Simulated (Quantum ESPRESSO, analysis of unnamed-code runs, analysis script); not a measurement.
# BPO4 (I-4):V_O, transition levels from a 48-atom cell (Quantum ESPRESSO)

Aim: transition levels and formation energies of V_O in BPO4 (I-4), from a cell of 48 host atoms with 1 O taken out.

Method: Quantum ESPRESSO plane-wave DFT, PBEsol, GBRV 1.5 PBEsol potentials, in Quantum ESPRESSO 7.5.

**1. Starting point**

The cell holds 47 atoms: 8 B, 8 P and 31 O. Cell: a = 9.101 Å, b = 9.101 Å, c = 9.101 Å, α = 122.5°, β = 122.5°, γ = 85.7°. It derives from BPO4 (space group I-4). Nearest the centre at fractional (0.494, 0.434, 0.301): B24 at 1.47 Å, P43 at 1.54 Å, O39 at 2.38 Å, O29 at 2.38 Å, O26 at 2.43 Å, O35 at 2.49 Å, O15 at 2.49 Å, O44 at 2.57 Å.

Structure file:

```
CELL_PARAMETERS angstrom
-4.37605 4.37605 6.67324
4.37605 -4.37605 6.67324
4.37605 4.37605 -6.67324
ATOMIC_POSITIONS crystal
B 0.12500 0.37500 0.25000
P 0.00000 0.00000 0.00000
O 0.13282 0.19313 0.19896
O 0.30687 0.00583 0.43969
O 0.06613 0.36718 0.06031
B 0.12500 0.37500 0.75000
P 0.00000 0.00000 0.50000
O 0.13282 0.19313 0.69896
O 0.30687 0.00583 0.93969
O 0.49417 0.43387 0.80104
O 0.06613 0.36718 0.56031
B 0.12500 0.87500 0.25000
P 0.00000 0.50000 0.00000
O 0.13282 0.69313 0.19896
O 0.30687 0.50583 0.43969
O 0.49417 0.93387 0.30104
O 0.06613 0.86718 0.06031
B 0.12500 0.87500 0.75000
P 0.00000 0.50000 0.50000
O 0.13282 0.69313 0.69896
O 0.30687 0.50583 0.93969
O 0.49417 0.93387 0.80104
O 0.06613 0.86718 0.56031
B 0.62500 0.37500 0.25000
P 0.50000 0.00000 0.00000
O 0.63282 0.19313 0.19896
O 0.80687 0.00583 0.43969
O 0.99417 0.43387 0.30104
O 0.56613 0.36718 0.06031
B 0.62500 0.37500 0.75000
P 0.50000 0.00000 0.50000
O 0.63282 0.19313 0.69896
O 0.80687 0.00583 0.93969
O 0.99417 0.43387 0.80104
O 0.56613 0.36718 0.56031
B 0.62500 0.87500 0.25000
P 0.50000 0.50000 0.00000
O 0.63282 0.69313 0.19896
O 0.80687 0.50583 0.43969
O 0.99417 0.93387 0.30104
O 0.56613 0.86718 0.06031
B 0.62500 0.87500 0.75000
P 0.50000 0.50000 0.50000
O 0.63282 0.69313 0.69896
O 0.80687 0.50583 0.93969
O 0.99417 0.93387 0.80104
O 0.56613 0.86718 0.56031
```

Screening for the image-charge correction: ε∞ = (2.64, 2.64, 2.66) along x, y and z, ε0 = (4.78, 4.78, 5.25) along x, y and z, from a response run on this crystal (DFPT, PBEsol, ph.x of Quantum ESPRESSO) at that run's own cell.

The cell's shortest repeat is 8.8 Å.

**2. Quantum ESPRESSO: the charge states**

Each charge needs its own total energy at its own relaxed structure. These runs start from structures relaxed at a lower cutoff in the same cell. A uniform background keeps charged cells neutral.

Method: Quantum ESPRESSO plane-wave DFT, PBEsol, GBRV 1.5 PBEsol potentials. One state in full; the table below says how the others differ.

pw.in reads:

```
&CONTROL
  calculation = 'relax'
  prefix = 'pwscf'
  outdir = './tmp'
  pseudo_dir = './pseudo'
  tprnfor = .true.
  disk_io = 'low'
  nstep = 70
  forc_conv_thr = 0.00097
  etot_conv_thr = 0.0001
/
&SYSTEM
  ibrav = 0
  nat = 47
  ntyp = 3
  ecutwfc = 40
  ecutrho = 324
  nbnd = 128
  occupations = 'fixed'
  tot_charge = 2
  nosym = .true.
/
&ELECTRONS
  conv_thr = 5d-08
  electron_maxstep = 100
  mixing_beta = 0.5
/
&IONS
  ion_dynamics = 'bfgs'
/
ATOMIC_SPECIES
B     10.8100 b_pbesol_v1.4.uspp.F.UPF
P     30.9738 p_pbesol_v1.5.uspp.F.UPF
O     15.9990 o_pbesol_v1.2.uspp.F.UPF
CELL_PARAMETERS angstrom
  -4.3760538332    4.3760538332    6.6732403564
   4.3760538332   -4.3760538332    6.6732403564
   4.3760538332    4.3760538332   -6.6732403564
ATOMIC_POSITIONS crystal
B      0.1167296155    0.3692216008    0.2348685703
P      0.0037142118    0.0039094657    0.0056447153
[... 2 atom lines left out ...]
O      0.0705461611    0.3634569993    0.0543485566
[... 3 atom lines left out ...]
O      0.3071656430    0.0103908087    0.9456771772
[... 5 atom lines left out ...]
O      0.3123486831    0.5131159322    0.4298226021
[... 8 atom lines left out ...]
B      0.6557914231    0.3517540224    0.2143645346
[... 1 atom line left out ...]
O      0.6315281772    0.1950966301    0.1974255668
[... 2 atom lines left out ...]
O      0.5360807101    0.3581392935    0.0437095193
[... 5 atom lines left out ...]
O      0.5630243123    0.3583194122    0.5570942372
[... 1 atom line left out ...]
P      0.4908115310    0.5036192111   -0.0055772651
[... 1 atom line left out ...]
O      0.7998225969    0.5023344738    0.4113742696
[... 3 atom lines left out ...]
P      0.5026478098    0.5214190692    0.5747909883
O      0.6473330704    0.6989435681    0.7233376450
[... 2 atom lines left out ...]
O      0.5702745600    0.8605007040    0.5656342626
K_POINTS crystal
1
0.25 0.25 0.25 1.0
```

pp_potential.in reads:

```
&INPUTPP
  prefix = 'pwscf'
  outdir = './tmp'
  filplot = 'potential.dat'
  plot_num = 11
/
&PLOT
  nfile = 1
  filepp(1) = 'potential.dat'
  iflag = 3
  output_format = 6
  fileout = 'potential.cube'
/
```

Run with:

```bash
$ OMP_NUM_THREADS=1 mpirun -n 4 pw.x -in pw.in > pw.out
$ OMP_NUM_THREADS=1 mpirun -n 4 pp.x -in pp_potential.in > pp_potential.out
```

Output:

```text
[shortened: banners, details of potentials and solvers, and blank lines are left out]
     bravais-lattice index     =            0
     lattice parameter (alat)  =      17.1988  a.u.
     unit-cell volume          =    3449.5200 (a.u.)^3
     number of atoms/cell      =           47
     number of atomic types    =            3
     number of electrons       =       248.00
     number of Kohn-Sham states=          128
     kinetic-energy cutoff     =      40.0000  Ry
     charge density cutoff     =     324.0000  Ry
     scf convergence threshold =      5.0E-08
     mixing beta               =       0.5000
     number of iterations used =            8  plain     mixing
     energy convergence thresh.=      1.0E-04
     force convergence thresh. =      9.7E-04
     Exchange-correlation= SLA  PW   PSX  PSC
                           (   1   4  10   8   0   0   0)
     nstep                     =           70
     crystal axes: (cart. coord. in units of alat)
               a(1) = (  -0.480822   0.480822   0.733226 )
               a(2) = (   0.480822  -0.480822   0.733226 )
               a(3) = (   0.480822   0.480822  -0.733226 )
     PseudoPot. # 1 for B  read from file:
     b_pbesol_v1.4.uspp.F.UPF
     Pseudo is Ultrasoft + core correction, Zval =  3.0
     PseudoPot. # 2 for P  read from file:
     p_pbesol_v1.5.uspp.F.UPF
     Pseudo is Ultrasoft + core correction, Zval =  5.0
[...]
PseudoPot. # 3 for O  read from file:
     o_pbesol_v1.2.uspp.F.UPF
     Pseudo is Ultrasoft + core correction, Zval =  6.0
[...]
atomic species   valence    mass     pseudopotential
     B                 3.00    10.81000     B ( 1.00)
[...]
ATOMIC_POSITIONS (crystal)
B                0.1166458468        0.3691346390        0.2347877468
[...]
Self-consistent Calculation
[...]
k = 0.5199 0.5199 0.3410 ( 14688 PWs)   bands (ev):
[...]
highest occupied, lowest unoccupied level (ev):     2.6957    6.7121
!    total energy              =   -1177.94609587 Ry
[...]
convergence has been achieved in   7 iterations
     Forces acting on atoms (cartesian axes, Ry/au):
[...]
Total force =     0.004893     Total SCF correction =     0.000031
[...]
number of scf cycles    =   6
     number of bfgs steps    =   5
     energy             old  =   -1177.9460827365 Ry
     energy             new  =   -1177.9460958715 Ry
     CASE: energy            _new < energy            _old
     new trust radius        =       0.0018261335 bohr
[...]
ATOMIC_POSITIONS (crystal)
[...]
Self-consistent Calculation
[...]
k = 0.5199 0.5199 0.3410 ( 14688 PWs)   bands (ev):
   -18.7371 -18.3330 -18.1305 -18.0383 -17.8867 -17.7054 -17.5791 -17.4346
[...]
highest occupied, lowest unoccupied level (ev):     2.6934    6.7198
!    total energy              =   -1177.94610923 Ry
[...]
convergence has been achieved in   6 iterations
     Forces acting on atoms (cartesian axes, Ry/au):
     atom    1 type  1   force =    -0.00024309    0.00000553   -0.00011915
[...]
Total force =     0.003183     Total SCF correction =     0.000034
[...]
bfgs converged in   7 scf cycles and   6 bfgs steps
[...]
End of BFGS Geometry Optimization
     Final energy             =   -1177.9461092302 Ry
[...]
ATOMIC_POSITIONS (crystal)
B                0.1165784574        0.3690108357        0.2347211058
[...]
JOB DONE.
```

Run time: 3.9 min. Hardware: 4 MPI ranks of Arm Neoverse V1, shared host; peak memory 1.5 GiB.

The runs, on 4 MPI ranks of Arm Neoverse V1, shared host:

```csv
charge,moment held (μB),k-points,occupations,outcome,force calls,largest force component (eV/Å),time
+2,no spin,"one point at (¼, ¼, ¼)",fixed,converged,7,0.020,3.9 min
0,no spin,"one point at (¼, ¼, ¼)",fixed,converged,7,0.021,3.9 min
+1,1,"one point at (¼, ¼, ¼)",fixed,converged,9,0.024,9.5 min
```

**3. Corrections and levels**

A charged cell interacts with its periodic copies and the background. The energy of a point charge, screened by the host's static dielectric constant, removes the leading part. The potential at far atoms (Gaussian weight of 0.7 Å), less the host's and less the model's, gives a shift, which enters times the charge.

The host is the defect-free supercell at the same k-points; band edges come from the unit cell, dense mesh. Chemical potentials: B (alpha-rhombohedral (B12)), O (O2 molecule) and P (black phosphorus), in the same program.

Quantum ESPRESSO, by state, in eV:

```csv
charge,moment (μB),"energy over the host, electrons at the valence top",point-charge term,shift at far sites,its spread,correction
+2,0,437.109,2.110,-0.377,0.220,1.356
0,0,442.203,0.000,-0.217,0.149,0.000
+1,1,439.540,0.528,-0.264,0.114,0.264
```

Potentials at atomic sites for charge +2, some of the atoms:

```csv
atom,"distance from the model charge, at the starting site (Å)",potential less the host's (eV),point-charge model (eV)
B24,1.945,-0.339,-0.981
O15,2.371,-0.984,-0.498
O35,2.519,-0.596,-0.375
O9,3.140,-0.058,0.013
B1,3.196,-0.347,0.015
O3,3.457,-0.145,0.115
O8,3.838,0.186,0.277
P13,4.018,0.017,0.270
O34,4.311,0.086,0.255
O22,4.365,-0.416,0.255
O11,4.512,-0.079,0.343
O41,4.546,-0.180,0.346
O45,4.591,-0.311,0.348
O32,4.872,-0.291,0.352
O4,5.000,0.158,0.399
O17,5.086,0.176,0.400
```

Levels between the charges obtained, the lowest state of each, in eV from the valence top:

```csv
level,corrected,uncorrected
(+2/+1),1.339,2.431
(+1/0),2.400,2.663
```

Chemical potentials of the elements' reference phases in the same program. Formation energy by charge state (elemental references; gap 7.34 eV):

```csv
charge,at valence top (eV),at conduction bottom (eV),correction included (eV)
+2,2.02,16.69,1.36
+1,3.35,10.69,0.26
0,5.75,5.75,0.00
```

| Fermi level (eV) | lowest formation energy (eV) |
| --- | --- |
| 0.00 | 2.02 |
| 0.67 | 3.35 |
| 1.33 | 4.68 |
| 2.00 | 5.35 |
| 2.67 | 5.75 |
| 3.33 | 5.75 |
| 4.00 | 5.75 |
| 4.67 | 5.75 |
| 5.34 | 5.75 |
| 6.00 | 5.75 |
| 6.67 | 5.75 |
| 7.34 | 5.75 |

**4. Results**

```
gap of the host                                                                                            : 7.34 eV
level (plus 2/plus 1)                                                                                      : 1.34 eV above the valence top
level (plus 1/0)                                                                                           : 2.40 eV above the valence top
formation energy at charge plus 2, Fermi level at the valence top, the exchanged atoms from their elements : 2.02 eV
formation energy at charge plus 1, Fermi level at the valence top, the exchanged atoms from their elements : 3.35 eV
formation energy at charge 0, Fermi level at the valence top, the exchanged atoms from their elements      : 5.75 eV
```

With Quantum ESPRESSO, V_O has (+2/+1) at 1.34 and (+1/0) at 2.40 eV above the valence top, in a gap of 7.34 eV (charges 0 to +2 were run). The largest correction, 1.356 eV at charge +2, is 2.110 eV from the point charge and -0.754 eV from the shift. The largest move off an ideal site is 0.6 Å at charge +2 and 1.2 Å at 0; each charge was relaxed from one start, so a lower structure may have been missed. At charge 0, the lowest that was run, an empty one-electron level stands about 6.7 eV above the valence top, so further levels may lie in the gap at charges that weren't run. The potential shift scatters over the far sites; times the charge that is up to 0.44 eV, a measure of how far the corrections hold. The elemental reference is the O2 molecule, taken at 0 K, with no correction of the binding and no zero-point energy. What this leaves open: one k-point off the zone centre stands for the whole zone; periodic copies of the defect are only 8.8 Å apart; PBEsol makes the gap too small and tends to spread out bound carriers.

[Logs are printed without paths, hosts, clocks, repeated set-up lines and the standing remarks that a program may print on its own settings, such as how far it seeks lower states.]

[Hosts, paths, dates, database ids (printed as entryN), source tags and the programs' standing remarks are cut or masked in the printed files.]

[Where a table of states has a column of steps, it counts the stored structures, which are thinned; the runs took as many ionic steps or more.]

[For some hosts the program warned that the k-mesh of the response run may be too coarse for force constants and the static dielectric constant; such warnings are not shown here.]
